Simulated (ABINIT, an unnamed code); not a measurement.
# MgO (P6_3/mmc): Bethe-Salpeter spectra with ABINIT, part 2 of 3

Aim: the absorption spectrum of MgO (P6_3/mmc) with electron-hole interaction, and what each part of the kernel does.

ABINIT 10.8.3 and the unnamed code; LDA and many-body steps on it, plane waves. Known limits of the many-body steps: not at the basis limit; coarse k mesh; bindings not settled in the k mesh.

So far. Step 5 (Excitons): The lowest state lies at 4.584 eV, 1.003 eV under the direct gap. Step 6 (Triplet (no exchange term)): The lowest triplet lies at 4.546 eV; without spin-orbit coupling triplets are dark, so no spectrum is read.

**7. Beyond Tamm-Dancoff**

Level of this step: Bethe-Salpeter equation on LDA with a scissors shift, plane waves, norm-conserving pseudopotentials (ABINIT).

File run.abi:

```
acell 3*1.0 Angstrom
rprim 
  3.486377862706 0.000000000024 0.000000000000
  -1.743188931373 3.019291796283 0.000000000000
  0.000000000000 0.000000000000 4.178041220000
ntypat 2
znucl 12 8
natom 4
typat 1 1 2 2
xred 
  0.666666666667 0.333333333333 0.750000000000
  0.333333333333 0.666666666667 0.250000000000
  0.666666666667 0.333333333333 0.250000000000
  0.333333333333 0.666666666667 0.750000000000
pp_dirpath "pseudos"
pseudos "Mg.upf, O.upf"
ecut 38
ngkpt 3 3 4
nshiftk 1
shiftk 0 0 0
kptopt 1
chksymbreak 0
istwfk *1
occopt 1
irdwfk 1
optdriver 99
bs_calctype 1
mbpt_sciss 2.221 eV
bs_loband 11
nband 18
bs_exchange_term 1
bs_coulomb_term 11
bs_coupling 1
bs_algorithm 1
bs_freq_mesh 0 10 0.1 eV
zcut 0.15 eV
ecuteps 3.6
ecutwfn 19
inclvkb 2
irdscr 1
indata_prefix "in"
outdata_prefix "out"
tmpdata_prefix "tmp"
```

Started as:

```console
> OMP_NUM_THREADS=1 mpirun -n 4 abinit run.abi > log
```

Numbers of over 12 decimals in the logs are rounded to 6 here.

The log of the run:

```text
.Version 10.8.3 of ABINIT. v10.8.2 released Aug 2026.

 Symmetries : space group P6_3/m m c (#194); Bravais hP (primitive hexag.)
[... echo of the input left out ...]
== DATASET  1 ==================================================================
-   mpi_nproc: 4, omp_nthreads: 1 (-1 if OMP is not activated)

--- !DatasetInfo
iteration_state: {dtset: 1, }
dimensions: {natom: 4, nkpt: 9, mband: 18, nsppol: 1, nspinor: 1, nspden: 1, mpw: 1197, }
cutoff_energies: {ecut:  19.0, pawecutdg:  -1.0, }
electrons: {nelect:   3.20000000E+01, charge:   0.00000000E+00, occopt:   1.00000000E+00, tsmear:   1.00000000E-02, }

 Exciton: Calculation of dielectric properties by solving the Bethe-Salpeter equation
 in frequency domain and reciprocal space on a transitions basis set.
 Based on a program developed by L. Reining, V. Olevano, F. Sottile,
 S. Albrecht, and G. Onida. Incorporated in ABINIT by M. Giantomassi.

.Using double precision arithmetic ; gwpc =  8

[... cell and pseudopotentials left out ...]
--------------------------------------------------------------------------------

 ==== K-mesh for the wavefunctions ====
 Number of points in the irreducible wedge :     9
[... list of points left out ...]
 Together with 24 symmetry operations and time-reversal symmetry
 yields    36 points in the full Brillouin Zone.

 ==== Q-mesh for the screening function ====
 Number of points in the irreducible wedge :     9
[... list of points left out ...]
 Together with 24 symmetry operations and time-reversal symmetry
 yields    36 points in the full Brillouin Zone.

 vcoul_init : cutoff-mode = AUXILIARY_FUNCTION
 q-points for optical limit:   1
     1)      0.000010    0.000020    0.000030
 setmesh: FFT mesh size selected  =    15x   15x   24
[...]
q = (  0.908080  0.000000  0.000000) [r.l.u.]
 q = (  0.000000  0.908080  0.000000) [r.l.u.]
 q = (  0.000000  0.000000  1.256585) [r.l.u.]
 q = (  1.048560 -0.524280  0.000000) [r.l.u.]
 q = (  0.000000  0.908080  0.000000) [r.l.u.]
 q = (  0.000000  0.000000  1.256585) [r.l.u.]
 Number of electrons calculated from density =   31.8989; Expected =   32.0000
 average of density, n =  0.107480
 r_s =    1.3048
 omega_plasma =   31.6242 [eV]

. Writing resonant excitonic Hamiltonian on file out_BSR; file size=   0.00 [Gb].
. Writing coupling excitonic Hamiltonian on file out_BSC; file size=   0.00 [Gb].
. Direct diagonalization of the full excitonic Hamiltonian, Matrix size= 864
. Using LAPACK sequential version to solve FHv = ev with H positive definite.
 First excitonic eigenvalue:    4.58 [eV].
 Last  excitonic eigenvalue:   14.30 [eV].

 GW  direct gap       5.59  0.00 [eV]
 EXC direct gap       4.58  0.00 [eV]
 EXC binding energy   1.00  0.00 [eV]

 Excitonic eigenvalues up to the GW energy gap [eV]
433 (  4.58  0.00)
434 (  5.30  0.00)
435 (  5.30  0.00)

 Macroscopic dielectric function:
 omega [eV] <KS_RPA_nlf>  <GW_RPA_nlf>  <BSE>
   0.0000   2.3150   0.0000   1.9953   0.0000   2.2402  -0.0000
   0.1000   2.3154   0.0010   1.9954   0.0004   2.2405   0.0008
   0.2000   2.3164   0.0020   1.9958   0.0007   2.2413   0.0016
[...]
0.8000   2.3373   0.0086   2.0032   0.0030   2.2570   0.0064
   0.9000   2.3435   0.0099   2.0053   0.0034   2.2616   0.0073

 Writing KS-RPA macroscopic dielectric function without local fields to file: out_RPA_NLF_MDF
 Writing GW-RPA macroscopic dielectric function without local fields to file: out_GW_NLF_MDF
 Writing EXC Macroscopic dielectric function to file: out_EXC_MDF

== END DATASET(S) ==============================================================
================================================================================

 -outvars: echo values of variables after computation  --------
           etotal      0.0000000000E+00
            nband          18
             nkpt           9
          spgroup         194
 [... the other variables as echoed above ...]

 Calculation completed.
```

Numbers from this step:

* direct gap of the transition levels: 5.587 eV
* transitions in the window: 432
* lowest state: 4.58 eV
* binding of the lowest state below the direct gap: 1.007 eV
* Coulomb term of one mesh cell: 1.182 eV

The binding is 0.85 times the screened Coulomb term of one mesh cell (1.18 eV), so it is not shown settled.

The lowest state lies at 4.580 eV, 1.007 eV under the direct gap.

Mean over the three Cartesian directions of q; broadening 0.15 eV; transition window only. Limits: finite bands, cutoff and mesh; coarse k mesh; exciton not shown settled in the k mesh. ε₂ against photon energy; read off at these points:

| photon energy (eV) | BSE | no electron-hole interaction | Kohn-Sham, no shift |
| --- | --- | --- | --- |
| 0.00 | 0 | 0 | 0 |
| 0.30 | 0.00233 | 0.00107 | 0.0031 |
| 0.70 | 0.00557 | 0.0026 | 0.00747 |
| 1.00 | 0.00823 | 0.00377 | 0.0112 |
| 1.40 | 0.0122 | 0.0055 | 0.0173 |
| 1.70 | 0.0157 | 0.00687 | 0.0234 |
| 2.10 | 0.0215 | 0.00897 | 0.0358 |
| 2.40 | 0.0271 | 0.0108 | 0.0521 |
| 2.80 | 0.0377 | 0.0137 | 0.107 |
| 3.10 | 0.0495 | 0.0164 | 0.296 |
| 3.40 | 0.0678 | 0.0198 | 1.02 |
| 3.80 | 0.118 | 0.0261 | 0.432 |
| 4.10 | 0.223 | 0.033 | 1.75 |
| 4.50 | 1.28 | 0.0486 | 0.445 |
| 4.60 | 1.65 | 0.0548 | 0.345 |
| 4.80 | 0.885 | 0.0727 | 0.306 |
| 5.20 | 3.27 | 0.184 | 1.01 |
| 5.30 | 4.78 | 0.272 | 1.82 |
| 5.50 | 1.85 | 0.807 | 1.60 |
| 5.90 | 0.461 | 0.395 | 0.388 |
| 6.20 | 0.484 | 0.886 | 0.457 |
| 6.60 | 2.52 | 0.748 | 2.12 |
| 6.70 | 2.71 | 0.481 | 3.22 |
| 6.90 | 1.05 | 0.313 | 2.71 |
| 7.20 | 0.837 | 0.407 | 2.12 |
| 7.60 | 4.20 | 2.39 | 1.95 |
| 7.90 | 1.68 | 0.639 | 3.82 |
| 8.30 | 1.63 | 0.391 | 4.45 |
| 8.60 | 4.38 | 0.736 | 3.20 |
| 8.70 | 5.19 | 1.12 | 2.11 |
| 9.00 | 2.72 | 3.45 | 1.97 |
| 9.30 | 1.58 | 2.71 | 2.87 |
| 9.70 | 1.50 | 1.36 | 1.72 |
| 10.00 | 1.23 | 2.92 | 2.80 |

**8. Dielectric constant by perturbation theory**

This step: unnamed code; DFT, LDA, linear response to an electric field, plane waves, PAW.

ε∞ sets how strongly the crystal screens. Perturbation theory gives it with local fields and without a sum over empty bands.

File input.yaml:

```yaml
crystal:
  lattice:
    - [3.4863778627, 0.0, 0.0]
    - [-1.7431889314, 3.0192917963, 0.0]
    - [0.0, 0.0, 4.17804122]
  atoms:
    - { symbol: Mg, position: [0.6666666667, 0.3333333333, 0.75] }
    - { symbol: Mg, position: [0.3333333333, 0.6666666667, 0.25] }
    - { symbol: O, position: [0.6666666667, 0.3333333333, 0.25] }
    - { symbol: O, position: [0.3333333333, 0.6666666667, 0.75] }
kpoints:
  mp_grid: { grid: [6, 6, 6] }
hamiltonian:
  xc: lda
scf:
  occupations: { method: fixed }
dielectric: {}
```

Started as:

```console
> dft run input.yaml --threads 4 --pin off --max-ram 5529MiB --backend cpu --events-out ev --progress --plain --runs-dir out
```

The log of the run:

```text
Engine: dft, x86_64-unknown-linux-gnu
Pseudopotentials: kind: paw
Pseudopotential: Mg, paw, valence charge 10, recommended cutoff 420 eV (normal), Mg.paw
Pseudopotential: O, paw, valence charge 6, recommended cutoff 420 eV (normal), O.paw
Functional definition: SPW92
  exchange = slater_x
  correlation = pw_c
Crystal: 4 atoms, lattice volume = 43.980 Å³
[...]
-0.00000    1.77419    0.00000
[...]
site 2:
[...]
0.00000    0.00000   -2.01196
    site 3:
        -1.77419    0.00000    0.00000
         0.00000   -1.77419    0.00000
         0.00000    0.00000   -2.01196
  Z* charge neutrality: 1.639e-4 e pre-enforcement
  solved inside a basis spanned on kpoints, on 6×6×6 k-points, its susceptibility summed on 12×12×8: ε∞ is read to err by 6.8e-3, Z* by 1.1e-2 e (field_mesh: kpoints solves on kpoints); Z* is corrected for what the basis lacks
[key lines of the parts left out:]
SCF converged after 7 iterations
Free energy (F): -4919.800852 eV
Fermi energy:    5.825972 eV
```

It took 10 s on 4 threads; peak memory 0.61 GiB; 38 s of CPU time.

The field response gives a mean ε∞ of 3.03, which the model screening below takes as its input.

**9. Model screening**

This step: ABINIT 10.8.3; Bethe-Salpeter equation on LDA with a scissors shift, plane waves, norm-conserving pseudopotentials.

Edit run.abi of step 7 so:

```diff
@@ -31,6 +31,6 @@
 bs_exchange_term 1
-bs_coulomb_term 11
-bs_coupling 1
-bs_algorithm 1
-bs_freq_mesh 0 10 0.1 eV
+bs_coulomb_term 21
+bs_coupling 0
+bs_algorithm 2
+bs_freq_mesh 0 12 0.1 eV
 zcut 0.15 eV
@@ -39,3 +39,6 @@
 inclvkb 2
-irdscr 1
+mdf_epsinf 3.03
+irdden 1
+bs_haydock_niter 300
+bs_haydock_tol -0.02 0
 indata_prefix "in"
```

Started as:

```console
> OMP_NUM_THREADS=1 mpirun -n 4 abinit run.abi > log
```

The log of the run:

```text
.Version 10.8.3 of ABINIT. v10.8.2 released Aug 2026.

 Symmetries : space group P6_3/m m c (#194); Bravais hP (primitive hexag.)
[... echo of the input left out ...]
== DATASET  1 ==================================================================
-   mpi_nproc: 4, omp_nthreads: 1 (-1 if OMP is not activated)

--- !DatasetInfo
iteration_state: {dtset: 1, }
dimensions: {natom: 4, nkpt: 9, mband: 18, nsppol: 1, nspinor: 1, nspden: 1, mpw: 1197, }
cutoff_energies: {ecut:  19.0, pawecutdg:  -1.0, }
[...]
0.1000   2.3154   0.0010   1.9954   0.0004   2.2382   0.0008
   0.2000   2.3164   0.0020   1.9958   0.0007   2.2389   0.0015
[...]
0.8000   2.3373   0.0086   2.0032   0.0030   2.2543   0.0063
   0.9000   2.3435   0.0099   2.0053   0.0034   2.2587   0.0071

== END DATASET(S) ==============================================================
================================================================================

 -outvars: echo values of variables after computation  --------
           etotal      0.0000000000E+00
            nband          18
             nkpt           9
          spgroup         194
 [... the other variables as echoed above ...]

 Calculation completed.
```

This step gave:

```yaml
direct_gap_of_the_transition_levels: 5.587 eV
transitions_in_the_window: 432
coulomb_term_of_one_mesh_cell: 1.158 eV
```

The ε₂ has structure finer than the step of the table below, so its rows give means over 0.25 eV, whole bins alone (the curve runs from 0 to 11.9 eV). Peaks (eV: height): BSE 4.600: 1.60, 5.300: 4.34, 6.700: 2.77, 7.700: 4.35, 8.800: 5.55, 10.500: 2.04; no electron-hole interaction 5.600: 1.06, 6.400: 2.03, 7.600: 2.39, 9.000: 3.45, 10.100: 3.78, 10.700: 4.50, 11.500: 2.86; Kohn-Sham, no shift 4.200: 1.94, 5.400: 2.38, 6.800: 3.36, 7.900: 3.82, 8.400: 4.45, 9.300: 2.87, 10.100: 2.81.

Mean over the three Cartesian directions of q; broadening 0.15 eV; transition window only. Limits: finite bands, cutoff and mesh; coarse k mesh; exciton not shown settled in the k mesh. The ε₂ by photon energy; means over each step:

| photon energy (eV) | BSE | no electron-hole interaction | Kohn-Sham, no shift |
| --- | --- | --- | --- |
| 0.25 | 0.00189 | 9.1e-4 | 0.00258 |
| 0.50 | 0.00383 | 0.00182 | 0.00522 |
| 0.75 | 0.00585 | 0.00278 | 0.00806 |
| 1.00 | 0.00799 | 0.00379 | 0.0112 |
| 1.25 | 0.0103 | 0.00482 | 0.0149 |
| 1.50 | 0.0129 | 0.00592 | 0.0192 |
| 1.75 | 0.0159 | 0.00712 | 0.0247 |
| 2.00 | 0.0193 | 0.00840 | 0.0322 |
| 2.25 | 0.0234 | 0.00987 | 0.0432 |
| 2.50 | 0.0284 | 0.0115 | 0.0615 |
| 2.75 | 0.0348 | 0.0133 | 0.0993 |
| 3.00 | 0.0433 | 0.0155 | 0.217 |
| 3.25 | 0.0551 | 0.0181 | 0.687 |
| 3.50 | 0.0731 | 0.0212 | 0.699 |
| 3.75 | 0.103 | 0.0252 | 0.444 |
| 4.00 | 0.166 | 0.0305 | 1.10 |
| 4.25 | 0.354 | 0.0379 | 1.45 |
| 4.50 | 1.07 | 0.0491 | 0.506 |
| 4.75 | 1.12 | 0.0685 | 0.317 |
| 5.00 | 1.12 | 0.110 | 0.476 |
| 5.25 | 3.23 | 0.247 | 1.44 |
| 5.50 | 2.43 | 0.751 | 1.58 |
| 5.75 | 0.737 | 0.647 | 0.558 |
| 6.00 | 0.445 | 0.472 | 0.392 |
| 6.25 | 0.540 | 1.25 | 0.539 |
| 6.50 | 1.43 | 1.33 | 1.41 |
| 6.75 | 2.11 | 0.454 | 3.03 |
| 7.00 | 0.912 | 0.322 | 2.64 |
| 7.25 | 0.923 | 0.525 | 1.85 |
| 7.50 | 2.51 | 1.59 | 1.57 |
| 7.75 | 3.45 | 1.44 | 2.81 |
| 8.00 | 1.56 | 0.517 | 3.35 |
| 8.25 | 1.50 | 0.395 | 3.91 |
| 8.50 | 3.41 | 0.588 | 4.01 |
| 8.75 | 5.10 | 1.62 | 2.15 |
| 9.00 | 3.23 | 3.07 | 1.98 |
| 9.25 | 2.04 | 2.60 | 2.47 |
| 9.50 | 1.31 | 1.72 | 1.83 |
| 9.75 | 1.46 | 1.66 | 2.03 |
| 10.00 | 1.34 | 2.97 | 2.76 |
| 10.25 | 1.79 | 3.32 | 2.37 |
| 10.50 | 1.92 | 4.06 | 2.06 |
| 10.75 | 1.54 | 3.82 | 1.58 |
| 11.00 | 1.45 | 2.06 | 0.960 |
| 11.25 | 1.34 | 2.00 | 0.756 |
| 11.50 | 1.23 | 2.50 | 1.04 |
| 11.75 | 1.36 | 1.75 | 1.24 |

**10. Empty states on the mesh, 6×6×4 mesh, 32 bands**

This step: DFT, LDA, plane waves, norm-conserving pseudopotentials.

File run.abi:

```
acell 3*1.0 Angstrom
rprim 
  3.486377862706 0.000000000024 0.000000000000
  -1.743188931373 3.019291796283 0.000000000000
  0.000000000000 0.000000000000 4.178041220000
ntypat 2
znucl 12 8
natom 4
typat 1 1 2 2
xred 
  0.666666666667 0.333333333333 0.750000000000
  0.333333333333 0.666666666667 0.250000000000
  0.666666666667 0.333333333333 0.250000000000
  0.333333333333 0.666666666667 0.750000000000
pp_dirpath "pseudos"
pseudos "Mg.upf, O.upf"
ecut 38
ngkpt 6 6 4
nshiftk 1
shiftk 0.11 0.21 0.31
kptopt 3
chksymbreak 0
iscf -2
irdden 1
istwfk *1
nband 32
nbdbuf 4
tolwfr 1e-09
nstep 60
prtvol 0
indata_prefix "in"
outdata_prefix "out"
tmpdata_prefix "tmp"
```

The log of the run:

```text
.Version 10.8.3 of ABINIT. v10.8.2 released Aug 2026.

 Symmetries : space group P6_3/m m c (#194); Bravais hP (primitive hexag.)
[... echo of the input left out ...]
== DATASET  1 ==================================================================
-   mpi_nproc: 4, omp_nthreads: 1 (-1 if OMP is not activated)

--- !DatasetInfo
iteration_state: {dtset: 1, }
dimensions: {natom: 4, nkpt: 144, mband: 32, nsppol: 1, nspinor: 1, nspden: 1, mpw: 3335, }
cutoff_energies: {ecut:  38.0, pawecutdg:  -1.0, }
[...]
0.23936    0.44585    0.55340    0.55364    0.56027    0.66139    0.66476    0.67976
   0.68073    0.71728    0.81163    0.81447    0.89900    0.98259    0.99245    0.99443
 prteigrs : prtvol=0 or 1, do not print more k-points.

== END DATASET(S) ==============================================================
================================================================================

 -outvars: echo values of variables after computation  --------
            nband          32
             nkpt         144
          spgroup         194
 [... the other variables as echoed above ...]

 Calculation completed.
```

This step gave:

* gap: 3.719 eV
* k of the valence top: 0.0183, 0.035, 0.0775
* k of the conduction bottom: 0.0183, 0.035, 0.0775
* least direct gap: 3.719 eV
* k points computed: 144
* lowest point of the top converged band, above the valence top: 19.37 eV

On this mesh the gap is 3.719 eV.

**11. Denser, shifted k mesh (6×6×4)**

This step: Bethe-Salpeter equation on LDA with a scissors shift, plane waves, norm-conserving pseudopotentials.

Edit run.abi of step 10 so:

```diff
@@ -22,10 +22,23 @@
 chksymbreak 0
-iscf -2
+istwfk *1
+occopt 1
+irdwfk 1
+optdriver 99
+bs_calctype 1
+mbpt_sciss 2.221 eV
+bs_loband 11
+nband 18
+bs_exchange_term 1
+bs_coulomb_term 21
+bs_coupling 0
+bs_algorithm 2
+bs_freq_mesh 0 12 0.1 eV
+zcut 0.15 eV
+ecuteps 3
+ecutwfn 19
+inclvkb 2
+mdf_epsinf 3.03
 irdden 1
-istwfk *1
-nband 32
-nbdbuf 4
-tolwfr 1e-09
-nstep 60
-prtvol 0
+bs_haydock_niter 300
+bs_haydock_tol -0.02 0
 indata_prefix "in"
```

The log of the run:

```text
.Version 10.8.3 of ABINIT. v10.8.2 released Aug 2026.

 Symmetries : space group P6_3/m m c (#194); Bravais hP (primitive hexag.)
[... echo of the input left out ...]
== DATASET  1 ==================================================================
-   mpi_nproc: 4, omp_nthreads: 1 (-1 if OMP is not activated)

--- !DatasetInfo
iteration_state: {dtset: 1, }
dimensions: {natom: 4, nkpt: 144, mband: 18, nsppol: 1, nspinor: 1, nspden: 1, mpw: 1192, }
cutoff_energies: {ecut:  19.0, pawecutdg:  -1.0, }
[...]
0.1000   2.1945   0.0007   1.9185   0.0003   2.1654   0.0006
   0.2000   2.1953   0.0015   1.9188   0.0006   2.1661   0.0013
[...]
0.8000   2.2104   0.0062   1.9249   0.0025   2.1792   0.0053
   0.9000   2.2148   0.0070   1.9266   0.0028   2.1830   0.0061

== END DATASET(S) ==============================================================
================================================================================

 -outvars: echo values of variables after computation  --------
           etotal      0.0000000000E+00
            nband          18
             nkpt         144
          spgroup         194
 [... the other variables as echoed above ...]

 Calculation completed.
```

This step gave:

```yaml
direct_gap_of_the_transition_levels: 5.939 eV
transitions_in_the_window: 1728
coulomb_term_of_one_mesh_cell: 0.7293 eV
```

**12. Empty states on the mesh, 6×6×6 mesh, 32 bands**

This step: DFT, LDA, plane waves, norm-conserving pseudopotentials.

Edit run.abi of step 11 so:

```diff
@@ -17,3 +17,3 @@
 ecut 38
-ngkpt 6 6 4
+ngkpt 6 6 6
 nshiftk 1
@@ -22,23 +22,10 @@
 chksymbreak 0
+iscf -2
+irdden 1
 istwfk *1
-occopt 1
-irdwfk 1
-optdriver 99
-bs_calctype 1
-mbpt_sciss 2.221 eV
-bs_loband 11
-nband 18
-bs_exchange_term 1
-bs_coulomb_term 21
-bs_coupling 0
-bs_algorithm 2
-bs_freq_mesh 0 12 0.1 eV
-zcut 0.15 eV
-ecuteps 3
-ecutwfn 19
-inclvkb 2
-mdf_epsinf 3.03
-irdden 1
-bs_haydock_niter 300
-bs_haydock_tol -0.02 0
+nband 32
+nbdbuf 4
+tolwfr 1e-09
+nstep 60
+prtvol 0
 indata_prefix "in"
```

The log of the run:

```text
.Version 10.8.3 of ABINIT. v10.8.2 released Aug 2026.

 Symmetries : space group P6_3/m m c (#194); Bravais hP (primitive hexag.)
[... echo of the input left out ...]
== DATASET  1 ==================================================================
-   mpi_nproc: 4, omp_nthreads: 1 (-1 if OMP is not activated)

--- !DatasetInfo
iteration_state: {dtset: 1, }
dimensions: {natom: 4, nkpt: 216, mband: 32, nsppol: 1, nspinor: 1, nspden: 1, mpw: 3343, }
cutoff_energies: {ecut:  38.0, pawecutdg:  -1.0, }
[...]
0.23688    0.44814    0.55135    0.55380    0.56083    0.66500    0.66850    0.67677
   0.67786    0.71595    0.80916    0.81164    0.89782    0.98857    0.99116    0.99344
 prteigrs : prtvol=0 or 1, do not print more k-points.

== END DATASET(S) ==============================================================
================================================================================

 -outvars: echo values of variables after computation  --------
            nband          32
             nkpt         216
          spgroup         194
 [... the other variables as echoed above ...]

 Calculation completed.
```

This step gave:

```
gap                                                           : 3.593 eV
k of the valence top                                          : 0.0183, 0.035, 0.0517
k of the conduction bottom                                    : 0.0183, 0.035, 0.0517
least direct gap                                              : 3.593 eV
k points computed                                             : 216
lowest point of the top converged band, above the valence top : 19.23 eV
```

On this mesh the gap is 3.593 eV.

[end of part 2 of 3]

[Paths, hosts, dates, memory and timing lines, banners, echoed tables and standing remarks are left out of the program output.]

[Logs are printed without paths, hosts, clocks, repeated set-up lines and the standing remarks that a program may print on its own settings, such as how far it seeks lower states.]

[Runs of the session that timed out or met a known fault of the program may be left out.]

[Hosts, paths, dates, database ids (printed as entryN), source tags and the programs' standing remarks are cut or masked in the printed files.]

[G0W0 gaps are taken among the corrected bands and points alone; a level outside them can change the order at an edge.]

[Where the unnamed code stands beside ABINIT at settings called matched, ABINIT's density can come from a denser mesh and the files from another edition; pairs whose starting gaps differed by over 0.03 eV were left out, so agreement reads better than it is.]
